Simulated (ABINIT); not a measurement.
Two runs on NaF (Villiaumite).

```xyz
2
Lattice="0.0000 2.3200 2.3200 2.3200 0.0000 2.3200 2.3200 2.3200 0.0000" Properties=species:S:1:pos:R:3 pbc="T T T"
Na    0.0000    0.0000    0.0000
F     2.3200    2.3200    2.3200
```

The cell and positions come from the Crystallography Open Database and are kept as given unless a step says otherwise.

The first (ABINIT, G0W0 on PBEsol, norm-conserving files, 4×4×4 mesh, 38 bands, screening to 130.6 eV, Godby-Needs plasmon pole) moved the gap on the mesh from 6.18 eV to 10.47 eV.

Question: What gap does the second give (ABINIT, evGW0 on PBEsol, norm-conserving files, 4×4×4 mesh, 38 bands, screening to 130.6 eV, Godby-Needs plasmon pole, carried to self-consistency)?

11.12 eV, that is +0.66 eV from the first. Updating the levels in G widens the gap a little.

The 4×4×4 mesh is coarse for this cell, which bears on the long-range parts of exchange and screening.

Measured cost of this study's runs, whether or not they are used above (ABINIT, PBEsol, NaF, 2 atoms, cutoff 38 Ha), all on 4 MPI ranks of Arm Neoverse V2, shared host:

| run | k-mesh | bands | screening cutoff | frequencies | runs | wall time |
| --- | --- | --- | --- | --- | --- | --- |
| SCF | 8×8×8 | – | – | – | 1 | 7.3 s |
| states at fixed density | 4×4×4 | 42 | – | – | 1 | 3.8 s |
| screening | 4×4×4 | 38 | 4.8 Ha | plasmon pole | 1 | 4.3 s |
| G0W0 self-energy | 4×4×4 | 38 | 4.8 Ha | plasmon pole | 1 | 2.1 s |
| evGW0 self-energy, one cycle | 4×4×4 | 38 | 4.8 Ha | plasmon pole | 3 | 13 s each |

Each time is that of one step. Some steps read the files of earlier runs, which need not all be listed here.

[Paths, hosts, dates, memory and timing lines, banners, echoed tables and standing remarks are left out of the program output.]

[Logs are printed without paths, hosts, clocks, repeated set-up lines and the standing remarks that a program may print on its own settings, such as how far it seeks lower states.]

[Runs of the session that timed out or met a known fault of the program may be left out.]

[Hosts, paths, dates, database ids (printed as entryN), source tags and the programs' standing remarks are cut or masked in the printed files.]

[G0W0 gaps are taken among the corrected bands and points alone; a level outside them can change the order at an edge.]

[Where the unnamed code stands beside ABINIT at settings called matched, ABINIT's density can come from a denser mesh and the files from another edition; pairs whose starting gaps differed by over 0.03 eV were left out, so agreement reads better than it is.]
